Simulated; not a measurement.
# Bilayer T-CdBr2: surface electronic structure

How far below the vacuum do the levels of bilayer T-CdBr2 lie, and where along the normal do they sit?

Method: DFT, PBEsol, plane-wave PAW, default files, scalar-relativistic, in the first sound run; inputs show where later runs differ.

## 1. Starting point

The cell holds 6 atoms: 4 Br and 2 Cd. Cell: a = 3.950 Å, b = 3.950 Å, c = 24.335 Å, α = 90.0°, β = 90.0°, γ = 120.0°. It derives from CdBr2. How the cell was made: sheets cut from a layered crystal; 2 sheets. Regions: L1, 1 atom (1 Br); L2, 1 atom (1 Cd); L3, 1 atom (1 Br); rest, 3 atoms (2 Br and 1 Cd). Vacuum lies along c.

## 2. Bands by layer

This is the main run. States are solved along the surface zone's path and weighed by where they lie along the normal, since photoemission sees the top layers.

input.yaml

```yaml
crystal:
  lattice:
    - [3.95, 0.0, 0.0]
    - [-1.975, 3.420800345, 0.0]
    - [0.0, 0.0, 24.335]
  atoms:
    - { symbol: Br, position: [0.0, 0.0, 0.688310509] }
    - { symbol: Cd, position: [0.3333333333, 0.6666666667, 0.6244334231] }
    - { symbol: Br, position: [0.6666666667, 0.3333333333, 0.5609501266] }
    - { symbol: Br, position: [0.3333333333, 0.6666666667, 0.4390498734] }
    - { symbol: Cd, position: [0.6666666667, 0.3333333333, 0.3755665769] }
    - { symbol: Br, position: [0.0, 0.0, 0.311689491] }
kpoints:
  mp_grid: { grid: [12, 12, 1] }
scf:
  occupations: { method: fermi_dirac, width: 0.02 }
  n_extra_bands: 11
hamiltonian:
  xc: pbesol
  pseudopotentials: { kind: paw }
output:
  forces: true
  write_potential: true
  volumetric_format: []
  efg: { contact_densities: true }
  dos:
    projected: true
    de: 0.05
    e_range: [-30, 12]
    method: { smearing: { sigma: 0.12, scheme: gaussian } }
  eigenstates:
    kpoints:
      - [0.33333333, 0.33333333, 0.0]
      - [0.31666667, 0.31666667, 0.0]
      - [0.3, 0.3, 0.0]
      - [0.28333333, 0.28333333, 0.0]
      - [0.26666667, 0.26666667, 0.0]
      - [0.25, 0.25, 0.0]
      # [... 40 more points ...]
      - [0.36666667, 0.26666667, 0.0]
      - [0.35, 0.3, 0.0]
    e_range: [-8.0, 6.0]
    unfold:
      supercell_matrix: [[1, 0, 0], [0, 1, 0], [0, 0, 1]]
      layers:
        axis: 3
        edges: [0.147317, 0.407308, 0.407408, 0.592591, 0.592691, 0.852682]
```

Run with:

```
dft run input.yaml --threads 4 --pin off --max-ram 10240MiB --backend cpu --events-out ev --progress --plain --runs-dir out
```

Numbers of over 12 decimals in the logs are rounded to 6 here.

Log:

```text
scf.n_extra_bands = 11 over 34 filled bands (N_el = 68.0): the run solves 45 bands
Cd: output.efg is read without spin–orbit coupling, which moves field gradients at and beside such atoms by some per cent and up to a factor of two; PAW files take it under magnetization.noncollinear and magnetization.spin_orbit
Engine: dft, x86_64-unknown-linux-gnu
Pseudopotentials: kind: paw
Pseudopotential: Br, paw, valence charge 7, recommended cutoff 420 eV (normal), Br.paw
Pseudopotential: Cd, paw, valence charge 20, recommended cutoff 420 eV (normal), Cd.paw
Functional definition: PBEsol
  exchange = pbesol_x
  correlation = pbesol_c
Crystal: 6 atoms, lattice volume = 328.818 Å³
Basis set: ecut = 420 eV, 6537 PW (Γ), exchange–correlation on 54×54×360 points (8 copies of the dense FFT grid, shifted against one another)
Bands: 45, of which v1, the nominal top of the filled ones, is band 34 counted from 1 (33 counted from 0)
Symmetry: 12 space group operations
Space group: P-3m1 (ITA 164), of the structure as read, at distance tolerance 6.9e-5 Å
k-points: 19 of 144
Non-local potential: Br, projectors of the file, l = 0: 2, l = 1: 2, l = 2: 2
Non-local potential: Cd, projectors of the file, l = 0: 3, l = 1: 2, l = 2: 2, l = 3: 1
PAW form: soft (Blöchl's): semilocal exchange-correlation on the pseudo side does not see the compensation charge
PAW frozen core: Br, regenerated for the run's functional, and the local potential with it (the file was generated under x = pbe(κ = 0.804, μ = 0.219515), c = pbe(β = 0.066725))
PAW frozen core: Cd, regenerated for the run's functional, and the local potential with it (the file was generated under x = pbe(κ = 0.804, μ = 0.219515), c = pbe(β = 0.066725))
PAW one-centre angular grid: Br, 110 points (default); XC on 64 Gauss nodes
PAW one-centre angular grid: Cd, 590 points (default); XC on 64 Gauss nodes
Initial density: superposition of atomic densities (neutral atoms: chi_scale 0, normalization atom), corrected by the library's trained network
Initial wavefunctions: pseudopotential atomic-orbital guess
Functional: x = pbesol(κ = 0.804, μ = 0.123457), c = pbesol(β = 0.046)
SCF iter   1: F=—  HF=-27319.123325 eV  |F-HF|=—  |Δ(HF+E_count)|=         —  Δρ=2.51e-3  dr2=2.14e-2  ethr=1.77e-3  ⟨swp⟩=12.1  Hψ=4835  notcnv=0  defer=14
preconditioner: auto → Resta (q_TF=auto, 2.098 Å⁻¹)  ε∞=2.4  [insulator: Δε(μ)=3.045 eV  Ē_g=12.523 eV  σ=0.020 eV  W_gap=1.00  n_scr=58 (ndim 8)  ℏωp=14.8 eV  f_vac=0.503  D(μ)=0.00/eV (n_scr^D=0)  ε∞_Penn≈2.4  vacuum switching on, ρ_ref=1.1e-2 e/Å³]
SCF iter   2: F=—  HF=-27319.122418 eV  |F-HF|=—  |Δ(HF+E_count)|=   9.07e-4  Δρ=9.85e-4  dr2=4.58e-3  ethr=3.14e-5  ⟨swp⟩=2.8  Hψ=1773  notcnv=0  defer=117
SCF iter   3: F=—  HF=-27319.121816 eV  |F-HF|=—  |Δ(HF+E_count)|=   6.01e-4  Δρ=4.04e-4  dr2=6.36e-4  ethr=6.73e-6  ⟨swp⟩=2.1  Hψ=1230  notcnv=0  defer=117
SCF iter   4: F=—  HF=-27319.121706 eV  |F-HF|=—  |Δ(HF+E_count)|=   1.11e-4  Δρ=1.33e-4  dr2=4.28e-5  ethr=9.35e-7  ⟨swp⟩=2.0  Hψ=1187  notcnv=0  defer=117
SCF iter   5: F=—  HF=-27319.121777 eV  |F-HF|=—  |Δ(HF+E_count)|=   7.15e-5  Δρ=2.87e-5  dr2=5.43e-6  ethr=6.30e-8  ⟨swp⟩=2.3  Hψ=1183  notcnv=0  defer=117
SCF iter   6: F=—  HF=-27319.121778 eV  |F-HF|=—  |Δ(HF+E_count)|=   6.18e-7  Δρ=7.67e-6  dr2=5.60e-7  ethr=7.99e-9  ⟨swp⟩=2.1  Hψ=1210  notcnv=0  defer=117
SCF iter   7: F=—  HF=-27319.121778 eV  |F-HF|=—  |Δ(HF+E_count)|=   8.60e-8  Δρ=3.76e-6  dr2=1.01e-7  ethr=1.47e-10  ⟨swp⟩=21.9  Hψ=7341  notcnv=0
SCF iter   8: F=-27319.121778 eV  HF=-27319.121778 eV  |F-HF|=1.03e-9  |Δ(HF+E_count)|=   2.75e-8  Δρ=9.23e-7  dr2=4.99e-9  ethr=1.47e-10  ⟨swp⟩=11.7  Hψ=5824  notcnv=0
SCF 1 converged in 8 iterations: F = -27319.121778 eV  dr2 = 4.99e-9
  greatest PAW one-centre occupation: 1.000 electrons in one spin orbital (limit 2), on the Cd atom at site 4 (counted from 0), in its partial waves of l = 0
NSCF: frozen V_eff on 48 k-points
WARN: The output density's exchange-correlation potential varies sharply where the density is thin. Do not read a vacuum level from v_tot or v_xc, or from such a field of the output density. On a cell that repeats whose density bears no net charge and no dipole along the vacuum's axis use v_es (v_loc + v_h of the components); under efield.dipole_correction with no amplitude use v_es + v_field, which holds any externa [...]
SCF converged after 8 iterations
Free energy (F): -27319.121778 eV
Harris-Foulkes:  -27319.121778 eV  (|F-HF|=1.03e-9)
Internal energy: -27319.121778 eV  (E = F + TS)
E sigma→0 (E₀):  -27319.121778 eV
Fermi energy:    0.353278 eV
--- Per-component energies (eV) ---
  E_band       = -1503.842722
  E_kinetic    = 1542.917139
  E_local      = -46558.711569  (includes V_loc(G=0)·N_el)
  E_nonlocal   = 358.910395
  E_hartree    = 22569.502719
  E_xc         = -1395.134580
  E_vxc        = -855.003371  (∫ρ·V_xc dr)
  E_paw        = -16842.510386  (= ΣΔE_a)
  E_vpaw       = -1130.967594  (= ΣTr[D̂ρ^β])
  E_aug_tail   = 0.000023  (compensation charges beyond the density's cutoff)
  E_ewald      = 13004.851481
  E_core_change = 1.053001  (= ΣΔE_core)
  E_smearing   = -0.000000  (= −TS)
  E_closure    = 0.000000  (closes the sum)
  Σ components = -27319.121778   (vs F -27319.121778, Δ=0.00e0)
--- Forces (eV/Å), atoms counted from 1 ---
  atom   1  Br    -0.00000000    -0.00000000     0.06144802
  atom   2  Cd    -0.00000000    -0.00000000     0.04920546
  atom   3  Br     0.00000000     0.00000000     0.00974493
  atom   4  Br     0.00000000    -0.00000000    -0.00974493
  atom   5  Cd     0.00000000     0.00000000    -0.04920546
  atom   6  Br     0.00000000     0.00000000    -0.06144802
  max |Σ_I F_I| component: 1.39e-17 eV/Å
--- PAW observables at the nuclei: V_zz in 10²¹ V/m², potentials from the cell's mean, atoms counted from 1 ---
  atom   1  Br V_zz =    -4.837032   η = 0.0000   by run symmetry: allowed
            electrostatic potential = -4901.180634 V   contact ρ = 292716.815100 e/Å³
  atom   2  Cd V_zz =    +0.852078   η = 0.0000   by run symmetry: allowed
            electrostatic potential = -7696.592148 V   contact ρ = 1034351.330096 e/Å³
  atom   3  Br V_zz =    -4.830641   η = 0.0000   by run symmetry: allowed
            electrostatic potential = -4901.138464 V   contact ρ = 292717.575338 e/Å³
  atom   4  Br V_zz =    -4.830641   η = 0.0000   by run symmetry: allowed
            electrostatic potential = -4901.138464 V   contact ρ = 292717.575338 e/Å³
  atom   5  Cd V_zz =    +0.852078   η = 0.0000   by run symmetry: allowed
            electrostatic potential = -7696.592148 V   contact ρ = 1034351.330096 e/Å³
  atom   6  Br V_zz =    -4.837032   η = 0.0000   by run symmetry: allowed
            electrostatic potential = -4901.180634 V   contact ρ = 292716.815100 e/Å³
--- Band table (eV; the first three rows and the last of 19) ---
  k-point 0: bands = [... 30 lower, -1.2901, -1.2901, -1.2090, -1.2090, 1.8622, 2.5939, 4.0014, 4.0431, ... 7 higher]
  k-point 1: bands = [... 30 lower, -1.4688, -1.3892, -1.3046, -1.2115, 2.1393, 2.7542, 4.2836, 4.3424, ... 7 higher]
  k-point 2: bands = [... 30 lower, -1.8605, -1.4321, -1.3436, -1.2231, 2.6985, 3.0361, 4.7799, 4.9649, ... 7 higher]
  k-point 18: bands = [... 30 lower, -1.8289, -1.7070, -1.7070, -1.5921, 3.2759, 3.2759, 5.8120, 6.1799, ... 7 higher]
```

Elapsed: 14 s, on 4 threads of Intel Xeon Platinum 8488C (Sapphire Rapids), shared host; peak memory 0.91 GiB; 53 s of CPU time.

The column dr2 measures how far the density is from self-consistency, as an energy; F and HF (Harris–Foulkes) agree once it is small.

This step gave:

```
free energy                                                         : -27319.1218 eV
Fermi energy                                                        : 0.3533 eV
symmetry operations                                                 : 12
gap on the k-mesh                                                   : 3.071 eV
zero of energy                                                      : valence-band maximum
share of occupied states in no projected shell                      : 0.008 of the occupied states in the window
ionisation potential, upper face                                    : 7.139 eV
upper vacuum level less the lowest empty level (Kohn–Sham affinity) : 4.068 eV
ionisation potential, lower face                                    : 7.139 eV
```

A(k,E), total over k along the path and E. Zero: valence-band maximum.

Ten even steps from '0' (0.0 eV⁻¹) to '9' (7.2 eV⁻¹), each cell a mean:
```
000000012200000232222222221000
000000000132123200111111100000
000000000001220000000000000000
333333332100000112221000012233
000000001221112221122222221100
000000000011111000000011100000
000000000000000000000000000000
000000000000000000000000000000
000000000000000000000000000000
000000000000000000000000000000
000000000111211111100000000000
333333456789998755555555544333
544445666787778986433322334444
112344356532223455565555432211
444444541000000013322233345554
765543100000000000133211112467
111111112222222221112333333211
333333221111111112233333333333
000000000000000000000001000000
000000000000000000000000000000
000000000000000000000000000000
000000000000000000000000000000
```
Columns: k along the path (Å⁻¹) from 0 to 2.51; rows upwards: E (eV) from -6.14 to 6.40.

A(k,E), top over k along the path and E. Zero: valence-band maximum.

Values in eV⁻¹, 12 rows by 16 columns, each cell a mean:
```
0.06 0.06 0.07 0.12 0.37 0.45 0.19 0.33 0.51 0.49 0.47 0.48 0.49 0.36 0.10 0.06
0.45 0.39 0.39 0.39 0.21 0.16 0.39 0.26 0.14 0.22 0.16 0.10 0.08 0.10 0.27 0.44
0.18 0.23 0.23 0.23 0.41 0.48 0.36 0.43 0.49 0.41 0.47 0.53 0.53 0.51 0.35 0.19
0.02 0.03 0.03 0.03 0.04 0.11 0.26 0.18 0.05 0.03 0.04 0.05 0.07 0.05 0.03 0.03
0.03 0.03 0.03 0.03 0.04 0.04 0.05 0.05 0.04 0.03 0.03 0.03 0.03 0.03 0.03 0.03
0.07 0.08 0.10 0.12 0.14 0.20 0.28 0.24 0.18 0.15 0.14 0.14 0.14 0.11 0.08 0.07
0.96 0.92 0.95 1.17 1.39 1.79 1.88 1.88 1.60 1.16 1.00 0.98 0.98 0.98 0.97 0.97
0.49 0.74 0.92 1.06 1.04 0.57 0.39 0.44 0.79 1.13 1.03 0.99 0.99 0.97 0.75 0.48
1.21 0.99 0.75 0.38 0.17 0.18 0.21 0.20 0.17 0.28 0.54 0.53 0.43 0.52 0.90 1.22
0.55 0.56 0.55 0.53 0.51 0.46 0.43 0.44 0.49 0.52 0.55 0.63 0.72 0.68 0.59 0.56
0.06 0.06 0.05 0.04 0.03 0.03 0.03 0.03 0.03 0.04 0.05 0.07 0.08 0.07 0.07 0.06
0.02 0.02 0.02 0.01 0.01 0.01 0.01 0.01 0.01 0.01 0.02 0.02 0.02 0.02 0.02 0.02
```
Columns: k along the path (Å⁻¹) from 0 to 2.51; rows upwards: E (eV) from -6.14 to 6.40.

A(k,E), middle over k along the path and E. Zero: valence-band maximum.

Values in eV⁻¹, 12 rows by 16 columns, each cell a mean:
```
0.05 0.05 0.06 0.11 0.43 0.59 0.21 0.42 0.63 0.49 0.48 0.51 0.52 0.38 0.10 0.05
0.39 0.35 0.36 0.37 0.20 0.20 0.56 0.37 0.14 0.21 0.15 0.09 0.08 0.10 0.24 0.38
0.16 0.20 0.21 0.22 0.41 0.47 0.32 0.40 0.48 0.40 0.44 0.49 0.49 0.47 0.32 0.16
0.03 0.03 0.03 0.03 0.04 0.12 0.28 0.20 0.06 0.04 0.04 0.05 0.07 0.05 0.03 0.03
0.03 0.03 0.04 0.04 0.05 0.06 0.07 0.06 0.05 0.05 0.04 0.04 0.04 0.04 0.03 0.03
0.09 0.11 0.15 0.17 0.21 0.29 0.40 0.35 0.27 0.23 0.21 0.20 0.19 0.15 0.11 0.09
1.24 1.20 1.26 1.63 1.98 2.63 2.93 2.84 2.29 1.62 1.33 1.27 1.24 1.26 1.25 1.24
0.62 0.96 1.17 1.30 1.47 0.89 0.53 0.65 1.19 1.52 1.38 1.37 1.38 1.32 0.96 0.60
1.56 1.28 1.08 0.66 0.23 0.18 0.19 0.18 0.19 0.45 0.78 0.67 0.52 0.64 1.16 1.57
0.69 0.67 0.62 0.57 0.52 0.47 0.44 0.45 0.50 0.55 0.61 0.75 0.89 0.83 0.72 0.69
0.08 0.07 0.06 0.05 0.04 0.04 0.03 0.03 0.04 0.04 0.06 0.08 0.10 0.09 0.08 0.08
0.02 0.02 0.02 0.02 0.02 0.01 0.01 0.01 0.02 0.02 0.02 0.02 0.02 0.02 0.02 0.02
```
Columns: k along the path (Å⁻¹) from 0 to 2.51; rows upwards: E (eV) from -6.14 to 6.40.

Peaks of A(k,E) at the labelled points: for each region the eleven nearest the zero at most, each over 6 % of that point's highest, and the highest may be left out; weight and spread sum the levels within three half widths or 0.3 eV, so near peaks share levels. Peaks of the spectral function, the first 40 of 68 rows:

| point | weight on | E (eV) | A (1/eV) | weight near the peak | rms spread of levels (eV) |
| --- | --- | --- | --- | --- | --- |
| K | total | -3.62 | 4.41 | 2 | 0 |
| K | total | -2.42 | 7.437 | 6 | 0.202 |
| K | total | -2.02 | 5.623 | 5 | 0.188 |
| K | total | -0.5 | 6.97 | 4 | 0.084 |
| K | total | 4.48 | 4.277 | 2 | 0 |
| K | top | -3.62 | 1.359 | 0.617 | 0 |
| K | top | -2.42 | 2.334 | 1.83 | 0.2 |
| K | top | -2.02 | 1.734 | 1.617 | 0.191 |
| K | top | -0.5 | 2.058 | 1.218 | 0.089 |
| K | top | 4.48 | 1.49 | 0.697 | 0 |
| K | middle | -3.62 | 1.688 | 0.765 | 0 |
| K | middle | -2.44 | 2.781 | 2.338 | 0.205 |
| K | middle | -2.02 | 2.153 | 1.763 | 0.181 |
| K | middle | -0.5 | 2.85 | 1.562 | 0.074 |
| K | middle | 4.48 | 1.295 | 0.605 | 0 |
| Γ | total | -3.44 | 2.457 | 2 | 0.194 |
| Γ | total | -3.06 | 2.478 | 2 | 0.194 |
| Γ | total | -1.22 | 2.753 | 1 | 0 |
| Γ | total | -0.5 | 10.34 | 7 | 0.199 |
| Γ | total | -0.06 | 8.987 | 7 | 0.212 |
| Γ | total | 3.08 | 2.269 | 1 | 0 |
| Γ | total | 3.8 | 2.293 | 1 | 0 |
| Γ | total | 5.22 | 4.233 | 2 | 0.021 |
| Γ | top | -3.44 | 0.769 | 0.682 | 0.193 |
| Γ | top | -3.06 | 0.905 | 0.682 | 0.193 |
| Γ | top | -1.22 | 0.857 | 0.324 | 0 |
| Γ | top | -0.48 | 2.767 | 1.984 | 0.205 |
| Γ | top | -0.06 | 2.743 | 2.11 | 0.209 |
| Γ | top | 3.08 | 0.74 | 0.326 | 0 |
| Γ | top | 3.8 | 0.808 | 0.356 | 0 |
| Γ | top | 5.24 | 1.215 | 0.572 | 0.021 |
| Γ | middle | -3.44 | 0.917 | 0.636 | 0.189 |
| Γ | middle | -3.06 | 0.666 | 0.636 | 0.189 |
| Γ | middle | -1.2 | 1.038 | 0.351 | 0 |
| Γ | middle | -0.52 | 4.858 | 3.03 | 0.182 |
| Γ | middle | -0.04 | 3.528 | 2.778 | 0.217 |
| Γ | middle | 3.06 | 0.785 | 0.347 | 0 |
| Γ | middle | 3.8 | 0.671 | 0.287 | 0 |
| Γ | middle | 5.22 | 1.79 | 0.853 | 0.021 |
| M | total | -3.66 | 3.323 | 2 | 0.095 |

The DOS has structure finer than the step of the table below, so its rows give means over 1 eV, whole bins alone (the curve runs from -15.7 to 7.79 eV). Peaks (eV: height): total -13.3: 23.2, -6.6: 45.3, -3.5: 7.98, -0.1: 12.7; Br 4p -3.5: 5.06, -1.4: 7.86, -0.1: 12.0, 4.3: 2.43; Cd 4d -6.6: 44.0; Cd 5s -13.6: 0.584, -3.5: 2.34, 4.3: 4.01; Cd 5p* 6.6: 4.16, 7.0: 6.15.

* holds the states left over by the projection beside any projected weight of its own. The DOS by E, zero at the valence-band maximum; means over each step; values in states/eV/cell:

| E (eV) | total | Br 4p | Cd 4d | Cd 5s | Cd 5p* | Br 4s |
| --- | --- | --- | --- | --- | --- | --- |
| -15 | 0 | 0 | 0 | 0 | 0 | 0 |
| -14 | 1.98 | 0.0134 | 0.0118 | 0.224 | 3.7e-4 | 1.73 |
| -13 | 6.02 | 0.0255 | 0.126 | 0.0923 | 0.00118 | 5.76 |
| -12 | 0 | 0 | 0 | 0 | 0 | 0 |
| -11 | 0 | 0 | 0 | 0 | 0 | 0 |
| -10 | 0 | 0 | 0 | 0 | 0 | 0 |
| -9 | 0 | 0 | 0 | 0 | 0 | 0 |
| -8 | 0 | 0 | 0 | 0 | 0 | 0 |
| -7 | 18.3 | 0.594 | 17.5 | 0.0201 | 0.0174 | 0.115 |
| -6 | 1.72 | 0.0236 | 1.68 | 9.6e-4 | 8.2e-4 | 0.0154 |
| -5 | 0 | 0 | 0 | 0 | 0 | 0 |
| -4 | 2.19 | 1.40 | 0.0657 | 0.660 | 0.0108 | 0.0577 |
| -3 | 3.71 | 2.95 | 0.0751 | 0.484 | 0.0735 | 0.123 |
| -2 | 5.13 | 4.84 | 0.0831 | 0.0265 | 0.163 | 0.0165 |
| -1 | 7.19 | 6.87 | 0.157 | 0.0186 | 0.134 | 0.0131 |
| 0 | 5.78 | 5.49 | 0.251 | 0.00303 | 0.0323 | 0.00323 |
| 1 | 0 | 0 | 0 | 0 | 0 | 0 |
| 2 | 0 | 0 | 0 | 0 | 0 | 0 |
| 3 | 0.108 | 0.0304 | 9.8e-5 | 0.0608 | 0.00484 | 0.0122 |
| 4 | 3.48 | 1.15 | 0.00244 | 1.94 | 0.268 | 0.120 |
| 5 | 0.505 | 0.143 | 2.1e-4 | 0.231 | 0.123 | 0.00784 |
| 6 | 1.97 | 0.0443 | 3.3e-4 | 0.0279 | 1.90 | 0.00477 |
| 7 | 3.68 | 0.0840 | 6.6e-4 | 0.0279 | 3.56 | 0.00384 |

This run's widths, added to any smearing of the DOS itself: Gaussian 0.6 eV, Lorentzian 0.05 eV plus 0.08 an eV of depth. The intensity by binding energy, zero at the valence-band maximum; values in % of the maximum within 13 eV:

| binding energy (eV) | 21.2 eV | 40.8 eV | 1486.7 eV | 5414.7 eV | 9251.7 eV |
| --- | --- | --- | --- | --- | --- |
| -1 | 1.42 | 0.360 | 0.628 | 1.15 | 1.10 |
| 0 | 65.9 | 7.14 | 18.4 | 36.3 | 32.8 |
| 1 | 72.1 | 7.00 | 19.2 | 39.1 | 35.8 |
| 2 | 52.5 | 5.19 | 14.3 | 29.4 | 27.3 |
| 3 | 30.5 | 3.84 | 9.99 | 22.8 | 24.3 |
| 4 | 14.0 | 3.32 | 6.55 | 14.6 | 16.5 |
| 5 | 2.30 | 4.92 | 5.28 | 6.25 | 5.04 |
| 6 | 6.81 | 32.0 | 32.1 | 32.6 | 22.3 |
| 7 | 17.2 | 80.9 | 81.0 | 81.2 | 54.6 |
| 8 | 2.15 | 9.28 | 9.51 | 10.4 | 7.87 |
| 9 | 0.697 | 2.71 | 3.04 | 4.37 | 4.32 |
| 10 | 0.369 | 1.32 | 1.85 | 4.06 | 5.03 |
| 11 | 0.236 | 0.849 | 1.88 | 6.25 | 8.78 |
| 12 | - | 0.794 | 3.70 | 16.1 | 23.9 |
| 13 | - | 1.66 | 14.1 | 67.4 | 101 |
| 14 | - | 1.19 | 10.6 | 50.8 | 76.5 |
| 15 | - | 0.422 | 2.67 | 12.3 | 18.4 |

Maxima picked by a test of local sharpness, so broad peaks and shoulders can be missing; peaks within 0.45 eV of a curve's cut are left out. Valence peaks, by row:

| photon energy (eV) | binding energy (eV) | height (% of the maximum within 13 eV) | main shell | its share (%) |
| --- | --- | --- | --- | --- |
| 21.2 | 6.738 | 20.71 | Cd 4d | 74.49 |
| 21.2 | 3.388 | 30.63 | Br 4p | 98.9 |
| 21.2 | 1.438 | 70.67 | Br 4p | 99.61 |
| 21.2 | 0.3877 | 100 | Br 4p | 99.49 |
| 40.8 | 6.738 | 100 | Cd 4d | 99.56 |
| 40.8 | 3.488 | 4.453 | Br 4p | 50.3 |
| 40.8 | 0.3877 | 10.63 | Br 4p | 71.59 |
| 1487 | 13.39 | 17.29 | Br 4s | 94.09 |
| 1487 | 6.738 | 100 | Cd 4d | 98.09 |
| 1487 | 3.438 | 11.51 | Br 4p | 64.85 |
| 1487 | 0.3877 | 27.59 | Br 4p | 88.8 |
| 5415 | 13.39 | 83.11 | Br 4s | 97.69 |
| 5415 | 6.738 | 100 | Cd 4d | 94.23 |
| 5415 | 3.438 | 28.83 | Br 4p | 54.11 |
| 5415 | 1.438 | 38.52 | Br 4p | 94 |
| 5415 | 0.3877 | 54.63 | Br 4p | 93.67 |
| 9252 | 13.39 | 125.1 | Br 4s | 98.16 |
| 9252 | 6.738 | 67.15 | Cd 4d | 89.42 |
| 9252 | 3.488 | 33.61 | Br 4p | 41.91 |
| 9252 | 1.438 | 35.58 | Br 4p | 92.92 |
| 9252 | 0.3877 | 49.44 | Br 4p | 94.52 |

From the valence-band maximum. Planar mean, electrostatic potential against z:

| z (Å) | planar mean, electrostatic potential (eV) |
| --- | --- |
| 0.0 | 7.14 |
| 0.5 | 7.14 |
| 1.0 | 7.14 |
| 1.5 | 7.14 |
| 2.0 | 7.14 |
| 2.5 | 7.14 |
| 3.0 | 7.14 |
| 3.5 | 7.14 |
| 4.0 | 7.14 |
| 4.5 | 7.14 |
| 5.0 | 7.13 |
| 5.5 | 7.08 |
| 6.0 | 6.87 |
| 6.5 | 5.82 |
| 7.0 | 0.317 |
| 7.5 | -6.11 |
| 8.0 | -4.38 |
| 8.5 | -1.25 |
| 9.0 | -2.88 |
| 9.5 | -2.25 |
| 10.0 | -1.88 |
| 10.5 | -6.21 |
| 11.0 | -4.10 |
| 11.5 | 3.90 |
| 12.0 | 6.28 |
| 12.5 | 5.92 |
| 13.0 | 1.45 |
| 13.5 | -5.81 |
| 14.0 | -5.07 |
| 14.5 | -1.33 |
| 15.0 | -2.79 |
| 15.5 | -2.41 |
| 16.0 | -1.46 |
| 16.5 | -5.83 |
| 17.0 | -4.84 |
| 17.5 | 3.03 |
| 18.0 | 6.35 |
| 18.5 | 6.98 |
| 19.0 | 7.11 |
| 19.5 | 7.13 |
| 20.0 | 7.14 |
| 20.5 | 7.14 |
| 21.0 | 7.14 |
| 21.5 | 7.14 |
| 22.0 | 7.14 |
| 22.5 | 7.14 |
| 23.0 | 7.14 |
| 23.5 | 7.14 |
| 24.0 | 7.14 |

(Part 1 of 2 ends here.)

[Logs are printed without paths, hosts, clocks, repeated set-up lines and the standing remarks that a program may print on its own settings, such as how far it seeks lower states.]

[Hosts, paths, dates, database ids (printed as entryN), source tags and the programs' standing remarks are cut or masked in the printed files.]

[Maps of the electrostatic potential energy from the program leave out the sawtooth potential of an applied field or a dipole correction, so their vacuum need not be flat; work functions include it.]
